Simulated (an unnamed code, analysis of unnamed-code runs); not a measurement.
**Does In_Mg go to the (100) surface of MgH2?**

Question: does neutral In_Mg prefer the (100) surface of MgH2 or the inside, and by how much? The same defect is put at one site in each of several layers from the top towards the middle of one slab. Model: a cell of 96 host atoms with 1 Mg taken out and 1 In put in.

Program: the unnamed code. Level of theory: plane-wave PAW DFT, PBE and HSE06; a slab with vacuum, neutral defects. Results are calculated unless marked as measured.

Report form: the programs' logs are mostly left out.

**1. The structure**

The cell holds 96 atoms: 31 Mg, 64 H and 1 In. Its edges and angles: a = 9.791 Å, b = 10.785 Å, c = 22.000 Å, α = 90.0°, β = 90.0°, γ = 90.0°. It derives from MgH2 (space group Pbcn), repeated 2×2×1. Vacuum lies along c. Nearest the centre at fractional (0.367, 0.684, 0.653): In30 at 0.00 Å, H42 at 1.83 Å, H46 at 1.89 Å, H47 at 1.93 Å, H41 at 1.93 Å, H91 at 1.96 Å, Mg80 at 2.83 Å, Mg32 at 2.83 Å.

The cell's shortest repeat is 9.8 Å.

**2. The clean slab**

The slab is cut stoichiometric, symmetric and without a dipole, at the in-plane lattice of the database's bulk structure, and all its atoms relax. Miller indices refer to pymatgen's conventional standard cell, whose axes can be ordered otherwise than in the space-group symbol.

Contents of slab/input.yaml:

```yaml
crystal:
  lattice:
    - [4.895504, 0.0, 0.0]
    - [0.0, 5.392622, 0.0]
    - [0.0, 0.0, 22.0]
  atoms:
    - { symbol: Mg, position: [0.25, 0.1684724, 0.3473044] }
    - { symbol: Mg, position: [0.75, 0.3315276, 0.4491015] }
    - { symbol: Mg, position: [0.75, 0.8315276, 0.3473044] }
    - { symbol: Mg, position: [0.25, 0.6684724, 0.4491015] }
    - { symbol: Mg, position: [0.25, 0.1684724, 0.5508985] }
    - { symbol: Mg, position: [0.75, 0.3315276, 0.6526956] }
    - { symbol: Mg, position: [0.75, 0.8315276, 0.5508985] }
    - { symbol: Mg, position: [0.25, 0.6684724, 0.6526956] }
    - { symbol: H, position: [0.5801877, 0.1089313, 0.3936612] }
    - { symbol: H, position: [0.4198123, 0.3910687, 0.4954583] }
    - { symbol: H, position: [0.0801877, 0.3910687, 0.4027446] }
    - { symbol: H, position: [0.9198123, 0.1089313, 0.3009475] }
    - { symbol: H, position: [0.0801877, 0.8910687, 0.3936612] }
    - { symbol: H, position: [0.9198123, 0.6089313, 0.4954583] }
    - { symbol: H, position: [0.5801877, 0.6089313, 0.4027446] }
    - { symbol: H, position: [0.4198123, 0.8910687, 0.3009475] }
    - { symbol: H, position: [0.5801877, 0.1089313, 0.5972554] }
    - { symbol: H, position: [0.4198123, 0.3910687, 0.6990525] }
    - { symbol: H, position: [0.0801877, 0.3910687, 0.6063388] }
    - { symbol: H, position: [0.9198123, 0.1089313, 0.5045417] }
    - { symbol: H, position: [0.0801877, 0.8910687, 0.5972554] }
    - { symbol: H, position: [0.9198123, 0.6089313, 0.6990525] }
    - { symbol: H, position: [0.5801877, 0.6089313, 0.6063388] }
    - { symbol: H, position: [0.4198123, 0.8910687, 0.5045417] }
basis:
  ecutwfc: 420
  xc_grid: 2
hamiltonian:
  xc: pbe
  pseudopotentials: { kind: paw, paw: { folder: soft_1 } }
kpoints:
  mp_grid: { grid: [4, 4, 1] }
scf:
  occupations: { method: fermi_dirac, width: 0.01 }
  max_iter: 80
relax:
  f_tol: 0.01
  max_steps: 100
  random_displacement: { amplitude: 0.03, seed: 7060 }
output:
  forces: true
  eigenvalues: true
```

Run with:

```console
dft run input.yaml --threads 32 --pin off --max-ram 84787MiB --backend cuda --events-out ev --progress --plain --runs-dir out --max-vram 78GiB
```

Elapsed: 3 s, on 1 × NVIDIA GB200 with 32 threads of Arm Neoverse V2, shared host; peak memory 1.1 GiB.

Step by step:

```csv
step,energy less that of the first step (eV),largest force component (eV/Å)
1,0.0000,1.1749
2,-0.6154,0.1758
3,-0.6558,0.0685
4,-0.6600,0.0145
5,-0.6603,0.0034
```

The atoms that moved most (Å, from the sites as typed, ahead of the random displacement, the mean shift of all atoms taken out):

```csv
atom,dx,dy,dz,length
Mg8,-0.082,-0.198,0.009,0.214
Mg3,-0.082,0.198,-0.009,0.214
Mg6,-0.082,0.198,0.008,0.214
Mg1,-0.082,-0.198,-0.008,0.214
H19,-0.068,-0.076,-0.053,0.115
H23,-0.068,0.076,-0.053,0.115
H9,-0.068,0.076,0.053,0.115
H13,-0.068,-0.076,0.052,0.114
```

The relaxed structure:

```xyz
24
Lattice="4.8955 0.0000 0.0000 0.0000 5.3926 0.0000 0.0000 0.0000 22.0000" Properties=species:S:1:pos:R:3
Mg    1.1478    0.7126    7.6280
Mg    3.7256    1.8203    9.8628
Mg    3.5955    4.6838    7.6278
Mg    1.2779    3.5757    9.8626
Mg    1.2777    0.8793   12.1286
Mg    3.5953    1.9871   14.3633
Mg    3.7255    4.5165   12.1287
Mg    1.1475    3.4085   14.3635
H     2.7782    0.6648    8.7091
H     2.0925    2.1020   10.8844
H     0.4488    2.0968    8.7774
H     4.5283    0.5840    6.6158
H     0.3305    4.7310    8.7087
H     4.5403    3.2939   10.8844
H     2.8965    3.2991    8.7770
H     2.0807    4.8129    6.6155
H     2.8964    0.6027   13.2141
H     2.0804    2.1159   15.3756
H     0.3303    2.0347   13.2824
H     4.5403    0.5975   11.1069
H     0.4486    4.7931   13.2142
H     4.5281    3.2796   15.3757
H     2.7780    3.3611   13.2825
H     2.0925    4.7984   11.1069
```

With the common shift taken out, atoms move by up to 0.21 Å from the bulk-cut sites, and by up to 0.08 Å along the normal.

On a dense mesh the slab's energy differs by under 1 meV an atom, so the sampling is kept; the layers are compared at one sampling, where most of this error should cancel, which was not tested.

**3. Does the supercell reconstruct?**

The clean supercell is relaxed from displaced atoms, since a reconstruction that only the larger cell allows would otherwise be counted to the defect.

Contents of pristine.relax/input.yaml:

```yaml
crystal:
  lattice:
    - [9.791008, 0.0, 0.0]
    - [0.0, 10.785244, 0.0]
    - [0.0, 0.0, 22.0]
  atoms:
    - { symbol: Mg, position: [0.1172302, 0.06606735, 0.34672908] }
    - { symbol: Mg, position: [0.38051104, 0.16877853, 0.44830776] }
    - { symbol: Mg, position: [0.36722571, 0.43428182, 0.34671722] }
    - { symbol: Mg, position: [0.13051306, 0.33153677, 0.4483012] }
[... 86 atom lines left out ...]
    - { symbol: H, position: [0.53373339, 0.68865903, 0.60374386] }
    - { symbol: H, position: [0.96371779, 0.55540091, 0.50486013] }
    - { symbol: H, position: [0.54582015, 0.94441489, 0.60064725] }
    - { symbol: H, position: [0.96247935, 0.80407796, 0.69889522] }
    - { symbol: H, position: [0.78373375, 0.81164293, 0.60374905] }
    - { symbol: H, position: [0.71371968, 0.9449018, 0.50485825] }
basis:
  ecutwfc: 420
  xc_grid: 2
hamiltonian:
  xc: pbe
  pseudopotentials: { kind: paw, paw: { folder: soft_1 } }
kpoints:
  mp_grid: { grid: [2, 2, 1] }
scf:
  occupations: { method: fermi_dirac, width: 0.01 }
  max_iter: 100
output:
  forces: true
relax:
  f_tol: 0.015
  max_steps: 80
  random_displacement: { amplitude: 0.05, seed: 7069 }
```

Run time: 3.6 s. Hardware: 1 × NVIDIA GB200 with 32 threads; peak memory 1.3 GiB.

Atoms end at most 0.01 Å from the small cell's positions, so the small cell's structure is at least a local minimum.

**4. The defect, layer by layer**

Each layer's defect is relaxed from random displacements. Layer 1 is shown in full.

Contents of layer1_M1.relax/input.yaml:

```yaml
crystal:
  lattice:
    - [9.791008, 0.0, 0.0]
    - [0.0, 10.785244, 0.0]
    - [0.0, 0.0, 22.0]
  atoms:
    - { symbol: Mg, position: [0.1171372, 0.06600567, 0.34678226] }
    - { symbol: Mg, position: [0.38048618, 0.16880342, 0.44832046] }
[... 2 atom lines left out ...]
    - { symbol: Mg, position: [0.13051075, 0.08146615, 0.55128858] }
    - { symbol: Mg, position: [0.36708512, 0.18430677, 0.65290051] }
    - { symbol: Mg, position: [0.38057959, 0.41878974, 0.55126807] }
    - { symbol: Mg, position: [0.11727133, 0.31629996, 0.65283606] }
[... 5 atom lines left out ...]
    - { symbol: H, position: [0.46375841, 0.30537529, 0.49476002] }
[... 2 atom lines left out ...]
    - { symbol: H, position: [0.29576839, 0.05584864, 0.60067041] }
[... 2 atom lines left out ...]
    - { symbol: H, position: [0.46372063, 0.05550118, 0.5049109] }
    - { symbol: H, position: [0.04598943, 0.44437759, 0.60041832] }
    - { symbol: H, position: [0.46250923, 0.30393887, 0.69896875] }
    - { symbol: H, position: [0.28381156, 0.3117433, 0.60375661] }
    - { symbol: H, position: [0.21385948, 0.44492192, 0.50477384] }
[... 1 atom line left out ...]
    - { symbol: Mg, position: [0.3805468, 0.6687742, 0.44831757] }
[... 1 atom line left out ...]
    - { symbol: Mg, position: [0.13052158, 0.83150903, 0.44832148] }
    - { symbol: Mg, position: [0.13052065, 0.58146783, 0.5512097] }
    - { symbol: In, position: [0.36735555, 0.68419163, 0.65279143] }
    - { symbol: Mg, position: [0.38060382, 0.91882407, 0.55129153] }
    - { symbol: Mg, position: [0.11737528, 0.81597203, 0.65273776] }
[... 1 atom line left out ...]
    - { symbol: H, position: [0.2137346, 0.69486834, 0.49471462] }
[... 3 atom lines left out ...]
    - { symbol: H, position: [0.46379589, 0.80535261, 0.49479402] }
[... 2 atom lines left out ...]
    - { symbol: H, position: [0.295932, 0.55592455, 0.60049121] }
    - { symbol: H, position: [0.2125159, 0.69598768, 0.69872843] }
    - { symbol: H, position: [0.03376841, 0.68870933, 0.60359659] }
    - { symbol: H, position: [0.46389723, 0.55533151, 0.50479586] }
    - { symbol: H, position: [0.04590283, 0.9443551, 0.60055188] }
    - { symbol: H, position: [0.4625111, 0.80410808, 0.69881676] }
    - { symbol: H, position: [0.28387633, 0.8115772, 0.60366539] }
    - { symbol: H, position: [0.21378406, 0.94486817, 0.50487478] }
[... 4 atom lines left out ...]
    - { symbol: Mg, position: [0.63059941, 0.08154841, 0.55131075] }
[... 2 atom lines left out ...]
    - { symbol: Mg, position: [0.61721097, 0.31593209, 0.65291604] }
[... 12 atom lines left out ...]
    - { symbol: H, position: [0.54589236, 0.44432808, 0.60062751] }
[... 2 atom lines left out ...]
    - { symbol: H, position: [0.7137758, 0.44488318, 0.50482557] }
[... 3 atom lines left out ...]
    - { symbol: Mg, position: [0.63053987, 0.83150219, 0.44834138] }
    - { symbol: Mg, position: [0.63060024, 0.58148227, 0.55127956] }
    - { symbol: Mg, position: [0.86732761, 0.68431323, 0.65280531] }
[... 1 atom line left out ...]
    - { symbol: Mg, position: [0.61729563, 0.8160204, 0.65282402] }
[... 1 atom line left out ...]
    - { symbol: H, position: [0.71371899, 0.69482156, 0.49472774] }
[... 3 atom lines left out ...]
    - { symbol: H, position: [0.96378146, 0.80537092, 0.4947525] }
[... 2 atom lines left out ...]
    - { symbol: H, position: [0.79597602, 0.55594579, 0.60055561] }
    - { symbol: H, position: [0.71259289, 0.69619836, 0.69882365] }
    - { symbol: H, position: [0.53388352, 0.68860664, 0.60371157] }
    - { symbol: H, position: [0.96375691, 0.55531638, 0.50475639] }
    - { symbol: H, position: [0.54592644, 0.94435376, 0.60058726] }
    - { symbol: H, position: [0.96264757, 0.80417136, 0.69874864] }
    - { symbol: H, position: [0.7837734, 0.81161931, 0.60367388] }
    - { symbol: H, position: [0.71376976, 0.94491621, 0.50487699] }
basis:
  ecutwfc: 420
  xc_grid: 2
hamiltonian:
  xc: pbe
  pseudopotentials: { kind: paw, paw: { folder: soft_1 } }
kpoints:
  mp_grid: { grid: [2, 2, 1] }
magnetization:
  spin_polarized: true
  initial_magnetization: 1
  spin_locking: { lock_magnetization: hard }
scf:
  occupations: { method: fermi_dirac, width: 0.01 }
  max_iter: 80
output:
  forces: true
relax:
  f_tol: 0.03
  max_steps: 90
  random_displacement: { amplitude: 0.05, seed: 7061 }
```

Elapsed: 11 s, on 1 × NVIDIA GB200 with 32 threads; peak memory 1.6 GiB; 53 s of CPU time.

Step by step:

```csv
step,energy less that of the first step (eV),largest force component (eV/Å)
1,0.0000,1.4251
2,-0.9066,0.6488
3,-1.1126,0.2414
4,-1.1643,0.1746
5,-1.0924,0.4096
6,-1.1888,0.0225
```

Relaxation step 5 was tried and not accepted.

The atoms that moved most (Å, from the sites as typed, ahead of the random displacement, the mean shift of all atoms taken out):

```csv
atom,dx,dy,dz,length
In30,0.052,-0.284,0.512,0.588
H42,-0.097,0.089,0.195,0.236
H47,0.077,-0.056,0.142,0.171
Mg32,0.019,0.057,-0.078,0.099
H46,0.019,0.061,0.064,0.091
Mg80,0.003,-0.008,-0.083,0.084
H90,0.009,0.076,-0.011,0.077
H91,0.015,0.037,-0.054,0.067
```

Neighbours of In30 at the end:

```csv
atom,distance (Å)
H42,1.872
H46,1.952
H41,2.107
H47,2.302
H91,2.320
Mg80,2.998
Mg32,3.099
H69,3.331
```

All relaxations:

```csv
layer,depth (Å),moment (μB),outcome,structures computed,largest displacement from the input (Å),time
1,1.02,1,converged,6,0.59,11 s
2,3.25,1,converged,6,0.34,9.5 s
```

The relaxation ends 12 meV an atom lower than the displaced start, with a largest force component of 0.022 eV/Å.

**5. Energies and states**

Single points on the relaxed structures give the energies, all at one sampling, and show where the defect's states lie.

Contents of layer1_M1.point.pbe/input.yaml:

```yaml
crystal:
  lattice:
    - [9.791008, 0.0, 0.0]
    - [0.0, 10.785244, 0.0]
    - [0.0, 0.0, 22.0]
  atoms:
    - { symbol: Mg, position: [0.11687254, 0.06571095, 0.34638012] }
    - { symbol: Mg, position: [0.38044945, 0.16769266, 0.44819623] }
[... 27 atom lines left out ...]
    - { symbol: In, position: [0.37235398, 0.65766842, 0.67613096] }
[... 10 atom lines left out ...]
    - { symbol: H, position: [0.29490892, 0.5571139, 0.60161528] }
    - { symbol: H, position: [0.20224556, 0.70399539, 0.70766484] }
[... 3 atom lines left out ...]
    - { symbol: H, position: [0.46415988, 0.8095751, 0.70175853] }
    - { symbol: H, position: [0.29145919, 0.8061838, 0.61017501] }
[... 43 atom lines left out ...]
    - { symbol: H, position: [0.53506537, 0.69179297, 0.6013141] }
[... 4 atom lines left out ...]
    - { symbol: H, position: [0.71100112, 0.94528354, 0.50441558] }
basis:
  ecutwfc: 420
  xc_grid: 2
hamiltonian:
  xc: pbe
  pseudopotentials: { kind: paw, paw: { folder: soft_1 } }
kpoints:
  mp_grid: { grid: [2, 2, 1] }
magnetization:
  spin_polarized: true
  initial_magnetization: 1
  spin_locking: { lock_magnetization: hard }
scf:
  occupations: { method: fermi_dirac, width: 0.01 }
  max_iter: 100
output:
  forces: true
  eigenvalues: true
  eigenstates: { localisation: true }
  populations: true
checkpoint:
  write: "../layer1_M1.point.pbe.run"
  compress: false
  write_wavefunctions: false
  write_every: 100000
```

It took 5.3 s on 1 × NVIDIA GB200 with 32 threads; peak memory 3.2 GiB; 62 s of CPU time.

From eigenstates.tsv, first k-point; energies on the run's zero. The participation number counts the atoms that a state is spread over, of 96; bands count from 0.

```csv
spin,band,energy (eV),occupation,participation,largest share on,share
down,187,-3.092,1.00,19.3,H64,0.11
down,188,-3.072,1.00,37.5,H91,0.07
down,189,-2.650,1.00,10.6,H94,0.20
down,190,-2.594,1.00,16.2,H84,0.09
down,191,-2.528,1.00,15.4,H88,0.09
down,192,-2.506,1.00,8.9,H66,0.17
down,193,-0.396,0.00,6.1,In30,0.36
down,194,0.996,0.00,37.5,Mg27,0.05
down,195,1.125,0.00,52.9,Mg8,0.05
down,196,1.222,0.00,78.8,Mg52,0.02
down,197,1.309,0.00,43.6,Mg78,0.07
up,188,-3.084,1.00,24.4,H12,0.08
up,189,-2.724,1.00,7.5,H94,0.25
up,190,-2.597,1.00,14.9,H36,0.10
up,191,-2.529,1.00,16.1,H88,0.09
up,192,-2.522,1.00,8.7,H66,0.17
up,193,-1.021,1.00,5.6,In30,0.38
up,194,0.989,0.00,39.9,Mg27,0.05
up,195,1.108,0.00,56.5,Mg8,0.05
up,196,1.201,0.00,76.3,Mg78,0.03
up,197,1.259,0.00,57.1,Mg32,0.05
up,198,1.364,0.00,52.8,Mg31,0.04
```

Under PBE, periodic cell with vacuum at the first k-point of a 2×2×1 Γ-centred mesh, the highest filled state is spin up, spread over 6 of 96 atoms, and the lowest empty one, 0.62 eV above it, is spin down, spread over 6 of 96 atoms.

The largest moments in the atoms' spheres: H42 0.06, H46 0.05, H41 0.05, In30 0.04, H91 0.02, H93 0.01 μB.

Against the clean slab and Mg (hcp) and In (body-centred tetragonal):

```csv
layer,depth (Å),total moment (μB),formation energy (eV),against the deepest layer (eV)
1,1.02,1,1.98,-0.89
2,3.25,1,2.87,0.00
```

**6. The same structures under HSE06**

HSE06 on the same structures tests whether the order of the layers belongs to the functional.

layer1_M1.point.hse06/input.yaml, as its differences from layer1_M1.point.pbe/input.yaml of step 5:

```diff
@@ -24,3 +24,3 @@
 hamiltonian:
-  xc: pbe
+  xc: hse06
   pseudopotentials: { kind: paw, paw: { folder: soft_1 } }
@@ -41,3 +41,3 @@
 checkpoint:
-  write: "../layer1_M1.point.pbe.run"
+  write: "../layer1_M1.point.hse06.run"
   compress: false
```

Wall time 67 s (1 × NVIDIA GB200 with 32 threads); peak memory 7.2 GiB; 4.1 min of CPU time.

Against the clean slab; the energies still hold the atoms taken out or put in:

```csv
layer,depth (Å),total moment (μB),energy over the clean slab (eV),against the deepest layer (eV)
1,1.02,1,-3675.64,-1.02
2,3.25,1,-3674.62,0.00
```

The highest layer obtained now stands −1.02 eV from the deepest, against −0.89 eV before.

**7. Outcome**

```json
{
 "highest less deepest of the layers obtained (PBE)": "-0.89 eV",
 "layer of the lowest energy (PBE)": "1",
 "highest less deepest of the layers obtained (HSE06)": "-1.02 eV",
 "layer of the lowest energy (HSE06)": "1"
}
```

**Reading.** Under PBE In_Mg is 0.89 eV lower in layer 1 than in layer 2, 3.2 Å down, so it segregates to the surface. At 600 K the Boltzmann factor between the best layer and the deepest is about 10^7 a site, entropy of vibration left out. The functionals give the same layer as lowest. The clean slab's gap at this sampling is 3.51 eV. Limits: neutral states alone; one site a layer, which need not be the same crystallographic site in every layer, at most four layers; one defect on one side of the slab, 9.8 Å from its images and with no dipole correction; the deepest layer of so thin a slab is not yet bulk, and the thickness was not varied; the in-plane lattice is the database's, not relaxed here; no adsorbates, no temperature.

[Logs are printed without paths, hosts, clocks, repeated set-up lines and the standing remarks that a program may print on its own settings, such as how far it seeks lower states.]

[Hosts, paths, dates, database ids (printed as entryN), source tags and the programs' standing remarks are cut or masked in the printed files.]

[Maps of the electrostatic potential energy from the unnamed code leave out the sawtooth potential of an applied field or a dipole correction, so their vacuum need not be flat.]
